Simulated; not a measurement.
# Angle-resolved view of trilayer H-TaS2, part 2 of 2

How far below the vacuum do the levels of trilayer H-TaS2 lie, and where along the normal do they sit? The plain 1×1 cell leaves out the charge-density wave that the real sheet forms.

DFT, PBEsol, plane-wave PAW, default files, scalar-relativistic (the session's first sound run).

So far, work function, upper face (eV): step 3 (relaxing the atoms) 6.06.

### Step 4. Layer-resolved bands, DOS and potential (continued)

From the Fermi level. The planar mean, electrostatic potential by z:

```csv
z (Å),"planar mean, electrostatic potential (eV)"
0,6.06
1,6.06
2,6.06
3,6.07
4,6.07
5,6.07
6,6.02
7,4.63
8,-6.19
9,-7.60
10,-12.6
11,-7.03
12,2.13
13,2.44
14,-6.92
15,-11.9
16,-8.28
17,-6.39
18,4.14
19,-1.48
20,-6.77
21,-15.4
22,-6.28
23,-4.47
24,5.37
25,6.01
26,6.04
27,6.05
28,6.05
29,6.05
30,6.05
```

The intensity has structure finer than the step of the table below, so its rows give means over 1 eV, whole bins alone (the curve runs from -16.1 to 1.38 eV). Peaks (eV: height): S K-beta -2.8: 99.8; S K-beta, E along x -2.7: 122; S K-beta, E along y -2.7: 122; S K-beta, E along z -3.8: 101, -1.3: 142; S L2,3 -12.1: 99.3.

Shapes are the site's partial DOS without matrix elements, which overweights lines from ligand s bands. The intensity by emission energy less the core level's binding energy, zero at the Fermi level; means over each step; values in % of the unpolarised maximum:

```csv
emission energy less the core level's binding energy (eV),S K-beta,"S K-beta, E along x","S K-beta, E along y","S K-beta, E along z","S L2,3",Ta L-beta5
-15,0.477,0.421,0.421,0.587,0.268,12.9
-14,1.16,0.866,0.866,1.74,7.75,17.5
-13,2.58,1.87,1.87,4.01,29.7,22.8
-12,2.63,1.94,1.94,4.00,67.9,26.0
-11,1.10,1.01,1.01,1.29,1.28,25.8
-10,1.17,1.16,1.16,1.21,0.194,25.3
-9,1.63,1.63,1.63,1.61,0.0913,27.5
-8,2.64,2.67,2.67,2.58,0.0579,33.7
-7,5.89,5.87,5.87,5.93,0.0563,45.1
-6,28.1,28.9,28.9,26.7,0.943,61.5
-5,64.3,68.7,68.7,55.6,2.28,79.5
-4,79.4,74.3,74.3,89.7,4.93,93.4
-3,91.8,106,106,63.4,1.90,99.5
-2,92.0,101,101,74.7,0.949,96.2
-1,69.2,46.9,46.9,114,1.50,85.6
0,22.3,13.9,13.9,37.7,0.478,70.2
```

Shapes are the site's partial DOS without matrix elements, which overweights lines from ligand s bands. Emission peaks, by row:

```csv
line,energy (eV),height (%)
S K-beta,-3.8,82.42
S K-beta,-2.8,100
S K-beta,-1.5,96.86
"S K-beta, E along x",-4.55,75.61
"S K-beta, E along x",-2.75,121.8
"S K-beta, E along y",-4.55,75.61
"S K-beta, E along y",-2.75,121.8
"S K-beta, E along z",-3.85,100.9
"S K-beta, E along z",-1.3,142.7
"S L2,3",-12.1,100
"S L2,3",-3.9,6.01
Ta L-beta5,-2.85,100
```

Broadened DOS, unweighted empty DOS against E, zero at the Fermi level; read off at these points:

```csv
E (eV),"broadened DOS, unweighted empty DOS (states/eV/cell)"
-0.93,8.5e-5
-0.82,5.7e-4
-0.72,0.00311
-0.53,0.0522
-0.42,0.160
-0.33,0.406
-0.23,0.858
-0.12,1.52
-0.03,2.28
0.17,3.27
0.28,3.27
0.38,3.00
0.47,2.60
0.57,2.18
0.68,1.79
0.88,1.14
0.97,0.866
1.07,0.654
1.18,0.507
1.27,0.407
1.38,0.329
1.57,0.186
1.68,0.128
1.77,0.0914
1.88,0.0831
1.98,0.106
2.08,0.168
2.27,0.501
2.38,0.867
2.48,1.44
```

The spectra weight each projected shell by its atomic cross section (Dirac–Hartree–Slater) and angular factor, for linear light with the analyser at 0° from the polarisation. Broadening, on top of any smearing of the DOS itself: a Gaussian of 0.2 eV and a Lorentzian of 0.05 eV plus 0 times the binding energy (full widths), Fermi edge at 300 K. Each atom is damped by exp[−depth/(λ cos θ)], θ = 60° from the normal, λ from the universal curve. The files freeze Ta 4f, so the spectra stop above those lines. Curves are cut 10 eV under the photon energy, above any shell that the free atom's threshold puts out of reach, or at the lower edge of the window: 11 eV at 21.2 eV, 16.1 eV at 100 eV, 16.1 eV at 1486.7 eV, 16.1 eV at 5414.7 eV and 16.1 eV at 8047.8 eV. A star in tables and legends marks shells that hold the states left over by the projection (1.2 % of the filled ones), a stand-in for orbitals that the files don't project on. Dipole terms alone, which is rough above 3 keV; no background, satellites or final-state effects.

How the area divides among the shells (%):

```csv
shell,21.2 eV,100 eV,1486.7 eV,5414.7 eV,8047.8 eV
S 3s,0.0,26.9,39.0,45.2,49.1
S 3p,52.6,60.6,17.8,4.7,3.2
Ta 6s,0.0,0.3,1.5,4.4,6.4
Ta 5d,47.0,12.3,41.4,45.0,40.4
```

Regions along c: top from 20.3 to 26.7 Å, middle from 13.1 to 17.7 Å.

The largest force component on a free atom is 0.103 eV/Å. The relaxation held a dispersion term that this run leaves out, so the two needn't agree; the term doesn't enter the levels. The starting moments died away, so the state found is non-magnetic. At the Fermi level the DOS is 6.95 states/eV a cell, and on the broadened curves Ta 5d holds 73 % of the total there.

### Step 5. With spin–orbit coupling

This step: DFT, PBEsol, plane-wave PAW, default files, with spin-orbit coupling.

Spin–orbit coupling splits and shifts levels of heavy atoms, so the bands are solved again with spinors.

File input.yaml:

```yaml
crystal:
  lattice:
    - [3.337626032, 0.0, 0.0]
    - [-1.668813016, 2.890468932, 0.0]
    - [0.0, 0.0, 30.7582399573]
  atoms:
    - { symbol: S, position: [0.3333333333, 0.6666666667, 0.7364172074] }
    - { symbol: Ta, position: [0.6666666667, 0.3333333333, 0.6862814744], spin: 0.6, spin_axis: [0, 0, -1] }
    - { symbol: S, position: [0.3333333333, 0.6666666667, 0.6363582767] }
    - { symbol: S, position: [0.6666666667, 0.3333333333, 0.5499009415] }
    - { symbol: Ta, position: [0.0, 0.0, 0.500116376], spin: 0.6, spin_axis: [0, 0, 1] }
    - { symbol: S, position: [0.6666666667, 0.3333333333, 0.4500039417] }
    - { symbol: S, position: [0.0, 0.0, 0.3636796599] }
    - { symbol: Ta, position: [0.3333333333, 0.6666666667, 0.3138551844], spin: 0.6, spin_axis: [0, 0, -1] }
    - { symbol: S, position: [0.0, 0.0, 0.2634668979] }
magnetization:
  noncollinear: true
  spin_orbit: true
kpoints:
  mp_grid: { grid: [12, 12, 1] }
  band_path:
    path:
      - [0.3333333333333, 0.3333333333333, 0.0]
      - [0.0, 0.0, 0.0]
      - [0.5, 0.0, 0.0]
      - [0.3333333333333, 0.3333333333333, 0.0]
    npoints: 20
scf:
  occupations: { method: fermi_dirac, width: 0.05 }
  n_extra_bands: 22
hamiltonian:
  xc: pbesol
  pseudopotentials: { kind: paw_fr }
output:
  forces: true
  write_potential: true
  volumetric_format: []
  fatbands: true
```

Launch:

```sh
dft run input.yaml --threads 4 --pin off --max-ram 12288MiB --backend cpu --events-out ev --progress --plain --runs-dir out
```

The job ended after 9.1 min (4 threads of Arm Neoverse V1, shared host; peak memory 3.2 GiB; 36 min of CPU time).

Numbers from this step:

| Item | Value |
| --- | --- |
| free energy | -34805.1481 eV |
| energy at zero smearing | -34805.1215 eV |
| smearing term TS | 0.05334 eV |
| Fermi energy | 3.101 eV |
| symmetry operations | 3 |
| work function, upper face | 6.032 eV |
| work function, lower face | 6.032 eV |

The electronic bands at the labelled points (eV, zero at the Fermi level; # counts the bands kept):

```csv
point,#27,#28,#29,#30,#31,#32,#33,#34
K,-1.65,-1.62,-1.60,-1.57,0.50,0.50,0.52,0.84
halfway,-1.01,-0.98,-0.75,-0.74,-0.24,-0.14,-0.08,-0.07
Γ,-1.28,-1.28,-0.33,-0.33,0.92,0.92,1.43,1.43
halfway,-1.13,-1.12,-0.71,-0.70,-0.06,-0.06,0.04,0.05
M,-1.29,-1.29,-1.11,-1.11,-0.28,-0.28,-0.27,-0.27
halfway,-1.47,-1.45,-1.38,-1.36,0.00,0.03,0.07,0.26
K,-1.65,-1.62,-1.60,-1.57,0.50,0.50,0.52,0.84
```

Of the projections kept (layer 1, layer 2, layer 3, middle, remaining atoms, not projected), the largest for each band there; the rest of the weight can lie on other orbitals:

```csv
point,#27,#28,#29,#30,#31,#32,#33,#34
K,remaining atoms 0.70,remaining atoms 0.71,remaining atoms 0.96,remaining atoms 0.98,layer 2 0.79,middle 0.79,remaining atoms 0.98,layer 2 0.78
Γ,remaining atoms 0.60,remaining atoms 0.60,remaining atoms 0.71,remaining atoms 0.71,remaining atoms 0.38,remaining atoms 0.38,remaining atoms 0.54,remaining atoms 0.54
M,remaining atoms 0.43,remaining atoms 0.43,remaining atoms 0.75,remaining atoms 0.75,middle 0.35,middle 0.35,layer 2 0.38,layer 2 0.38
K,remaining atoms 0.70,remaining atoms 0.71,remaining atoms 0.96,remaining atoms 0.98,layer 2 0.79,middle 0.79,remaining atoms 0.98,layer 2 0.78
```

Side by side:

```csv
quantity,this run,base run,difference
"work function, upper face (eV)",6.0325,6.0568,-0.0243
"work function, lower face (eV)",6.0325,6.0568,-0.0243
```

No moment survives the cycle: this start ends non-magnetic.

### Step 6. Density and potential on the grid

This step: DFT, PBEsol, plane-wave PAW, default files, scalar-relativistic.

The density, the localisation function and the potential are written on the grid, to look at the bonding.

File input.yaml:

```yaml
crystal:
  lattice:
    - [3.337626032, 0.0, 0.0]
    - [-1.668813016, 2.890468932, 0.0]
    - [0.0, 0.0, 30.7582399573]
  atoms:
    - { symbol: S, position: [0.3333333333, 0.6666666667, 0.7364172074] }
    - { symbol: Ta, position: [0.6666666667, 0.3333333333, 0.6862814744], spin: -0.6 }
    - { symbol: S, position: [0.3333333333, 0.6666666667, 0.6363582767] }
    - { symbol: S, position: [0.6666666667, 0.3333333333, 0.5499009415] }
    - { symbol: Ta, position: [0.0, 0.0, 0.500116376], spin: 0.6 }
    - { symbol: S, position: [0.6666666667, 0.3333333333, 0.4500039417] }
    - { symbol: S, position: [0.0, 0.0, 0.3636796599] }
    - { symbol: Ta, position: [0.3333333333, 0.6666666667, 0.3138551844], spin: -0.6 }
    - { symbol: S, position: [0.0, 0.0, 0.2634668979] }
magnetization:
  spin_polarized: true
kpoints:
  mp_grid: { grid: [12, 12, 1] }
scf:
  occupations: { method: fermi_dirac, width: 0.05 }
  n_extra_bands: 9
hamiltonian:
  xc: pbesol
  pseudopotentials: { kind: paw }
output:
  forces: true
  write_density: true
  write_potential: true
  elf: true
  volumetric_format: npy
```

Run time: 88 s. Hardware: 4 threads; peak memory 1 GiB; 5.8 min of CPU time.

Numbers from this step:

* free energy: -34738.7863 eV
* energy at zero smearing: -34738.7581 eV
* smearing term TS: 0.05657 eV
* Fermi energy: 3.081 eV
* symmetry operations: 6
* work function, upper face: 6.057 eV
* work function, lower face: 6.057 eV

ELF in the ca plane at fractional y = 0.000, with atoms of Ta and S within 0.2 Å of it. It is the smooth field of the valence electrons, not physical close to the nuclei.

Ten even steps from '0' (0.00) to '9' (0.93), each cell a mean:
```
00000000000001368996257524762499500111664651
00000000000000247998887423788897201342367632
00000000000000013577875212478763015675322236
00000000000000000123331122123320047887532367
00000000000000000001221132112100047887632467
00000000000000001345653111256541026777421247
00000000000000136888887312688886113554245424
00000000000001368997578524786799401221576741
00000000000001479994037524750299600112641561
```
Columns run along c (16.0 Å, from fractional 0.03 to 0.55 of the cell), rows up along a (3.3 Å). Atoms in or near the plane, at fractional coordinates: Ta at (0.50, 0.00), S at (0.36, 0.00), S at (0.26, 0.00).

Valence density in the ca plane at fractional y = 0.000, with atoms of Ta and S within 0.2 Å of it. It is the smooth field of the valence electrons, not physical close to the nuclei.

Values in e/Å³, 5 rows by 16 columns, each cell a mean:
```
0.0 0.0 0.0 0.0 0.0 0.0 0.5 0.9 0.5 0.6 0.9 0.4 0.1 0.4 3.3 1.4
0.0 0.0 0.0 0.0 0.0 0.0 0.1 0.4 0.4 0.4 0.4 0.1 0.2 0.4 0.5 0.4
0.0 0.0 0.0 0.0 0.0 0.0 0.0 0.2 0.4 0.4 0.2 0.1 0.2 0.5 0.2 0.4
0.0 0.0 0.0 0.0 0.0 0.0 0.2 0.7 0.4 0.4 0.6 0.2 0.1 0.3 1.1 0.5
0.0 0.0 0.0 0.0 0.0 0.0 0.6 0.8 0.5 0.6 0.8 0.5 0.1 0.5 3.7 1.8
```
Columns run along c (16.0 Å, from fractional 0.03 to 0.55 of the cell), rows up along a (3.3 Å). Atoms in or near the plane, at fractional coordinates: Ta at (0.50, 0.00), S at (0.36, 0.00), S at (0.26, 0.00).

Electrostatic potential energy in the ca plane at fractional y = 0.000, with atoms of Ta and S within 0.2 Å of it. With pseudopotentials it is smooth inside the atoms' cores, unlike the true potential.

Ten even steps from '0' (-37 eV) to '9' (9 eV), each cell a mean:
```
99999999999999999830105888611027999986100026
99999999999999999973247888752268999987410257
99999999999999999998788777787789999888765678
99999999999999999999987656789999998878888888
99999999999999999999987655789999998778888888
99999999999999999999888766788899999888877788
99999999999999999986567877865579999988632468
99999999999999999851016888720038999987300037
99999999999999999831204888502117999986100016
```
Columns run along c (16.0 Å, from fractional 0.03 to 0.55 of the cell; values clipped at the 3rd and 97th percentile), rows up along a (3.3 Å). Atoms in or near the plane, at fractional coordinates: Ta at (0.50, 0.00), S at (0.36, 0.00), S at (0.26, 0.00).

### Step 7. Spin texture

This step: DFT, PBEsol, plane-wave PAW, default files, with spin-orbit coupling.

With spinors each state has a spin direction, which spin-resolved photoemission measures; a small grid round the zone centre shows its winding.

File input.yaml:

```yaml
crystal:
  lattice:
    - [3.337626032, 0.0, 0.0]
    - [-1.668813016, 2.890468932, 0.0]
    - [0.0, 0.0, 30.7582399573]
  atoms:
    - { symbol: S, position: [0.3333333333, 0.6666666667, 0.7364172074] }
    - { symbol: Ta, position: [0.6666666667, 0.3333333333, 0.6862814744], spin: 0.6, spin_axis: [0, 0, -1] }
    - { symbol: S, position: [0.3333333333, 0.6666666667, 0.6363582767] }
    - { symbol: S, position: [0.6666666667, 0.3333333333, 0.5499009415] }
    - { symbol: Ta, position: [0.0, 0.0, 0.500116376], spin: 0.6, spin_axis: [0, 0, 1] }
    - { symbol: S, position: [0.6666666667, 0.3333333333, 0.4500039417] }
    - { symbol: S, position: [0.0, 0.0, 0.3636796599] }
    - { symbol: Ta, position: [0.3333333333, 0.6666666667, 0.3138551844], spin: 0.6, spin_axis: [0, 0, -1] }
    - { symbol: S, position: [0.0, 0.0, 0.2634668979] }
magnetization:
  noncollinear: true
  spin_orbit: true
kpoints:
  mp_grid: { grid: [12, 12, 1] }
  band_path:
    path:
      - [-0.2124799, -0.077773, 0.0]
      - [-0.1593599, -0.104333, 0.0]
      - [-0.1062399, -0.130893, 0.0]
      - [-0.05312, -0.157453, 0.0]
      - [0.0, -0.184013, 0.0]
      - [0.05312, -0.210573, 0.0]
      # [... 73 more points ...]
      - [0.1593599, 0.104333, 0.0]
      - [0.2124799, 0.077773, 0.0]
    npoints: 1
scf:
  occupations: { method: fermi_dirac, width: 0.05 }
  n_extra_bands: 22
hamiltonian:
  xc: pbesol
  pseudopotentials: { kind: paw_fr }
output:
  forces: true
  write_potential: true
  volumetric_format: []
  fatbands: true
```

Wall time 10 min (4 threads); peak memory 3.2 GiB; 41 min of CPU time.

Numbers from this step:

```
free energy               : -34805.1481 eV
energy at zero smearing   : -34805.1215 eV
smearing term TS          : 0.05334 eV
Fermi energy              : 3.101 eV
symmetry operations       : 3
work function, upper face : 6.032 eV
work function, lower face : 6.032 eV
```

Band 72 along the map's middle row and column:

```csv
kx (1/Å),ky (1/Å),E (eV),<σx>,<σy>,<σz>
0.00,-0.40,-0.48,0.99,0.00,0.00
0.00,-0.30,-0.36,0.99,0.00,0.00
0.00,-0.20,-0.31,1.00,0.00,0.00
0.00,-0.10,-0.31,0.99,0.00,0.00
-0.40,0.00,-0.42,0.00,-0.45,0.88
-0.30,0.00,-0.33,0.00,-0.52,0.85
-0.20,0.00,-0.30,0.00,-0.67,0.73
-0.10,0.00,-0.31,0.00,-0.94,0.31
0.00,0.00,-0.33,0.00,0.00,0.99
0.10,0.00,-0.31,0.00,0.94,-0.31
0.20,0.00,-0.30,0.00,0.68,-0.73
0.30,0.00,-0.33,0.00,0.52,-0.85
0.40,0.00,-0.42,0.00,0.45,-0.88
0.00,0.10,-0.31,-0.99,0.00,0.00
0.00,0.20,-0.31,-1.00,0.00,0.00
0.00,0.30,-0.36,-0.99,0.00,0.00
0.00,0.40,-0.48,-0.99,0.00,0.00
```

Over the map, band 72 has a mean tangential spin of +0.70, a mean radial spin of +0.00 and a mean |σz| of 0.51. Bands are counted by energy, so a crossing mixes characters, and in degenerate pairs only the sum is defined.

### Step 8. What came out

```
work function                                                                : 6.06 eV
Ta 5d centre of the filled part above −10 eV, from the plotted curve, middle : -2.69 eV
```

**Reading.** The Fermi level of trilayer H-TaS2 lies 6.06 eV below the vacuum. At 21.2 eV the valence spectrum has its highest listed peaks within 10.6 eV at 0.2 eV (Ta 5d), 1.5 eV (S 3p), 2.4 eV (mixed, S 3p leading), 2.9 eV (S 3p) and 4.0 eV (S 3p). At 1486.7 eV the valence spectrum has its highest listed peaks within 13 eV at 0.2 eV (Ta 5d), 2.4 eV (Ta 5d), 2.9 eV (Ta 5d), 4.0 eV (Ta 5d) and 12.1 eV (S 3s). The shell named is the one with most of the intensity, cross sections included, not always the one with most states there. In the main run, from 1486.7 eV towards hard X-rays the S 3s share grows by 10 points, as its cross section falls more slowly with photon energy than those of the shells it gains on. With spin-orbit coupling on, the work function moves from 6.06 to 6.03 eV. The structure comes from a computed Materials Project entry, not from a measurement. This material forms a charge-density wave below an ordering temperature, which the 1×1 cell can't hold. The in-plane lattice is the parent's, not this functional's own. The slab is slightly polar and has no dipole correction: the values for both faces are one reading in the middle of a sloping vacuum, and the faces differ by about 0.09 eV. Small or evenly spaced maxima in the DOS and spectra can be ripples of the k-mesh.

[Logs are printed without paths, hosts, clocks, repeated set-up lines and the standing remarks that a program may print on its own settings, such as how far it seeks lower states.]

[Hosts, paths, dates, database ids (printed as entryN), source tags and the programs' standing remarks are cut or masked in the printed files.]

[Maps of the electrostatic potential energy from the program leave out the sawtooth potential of an applied field or a dipole correction, so their vacuum need not be flat; work functions include it.]
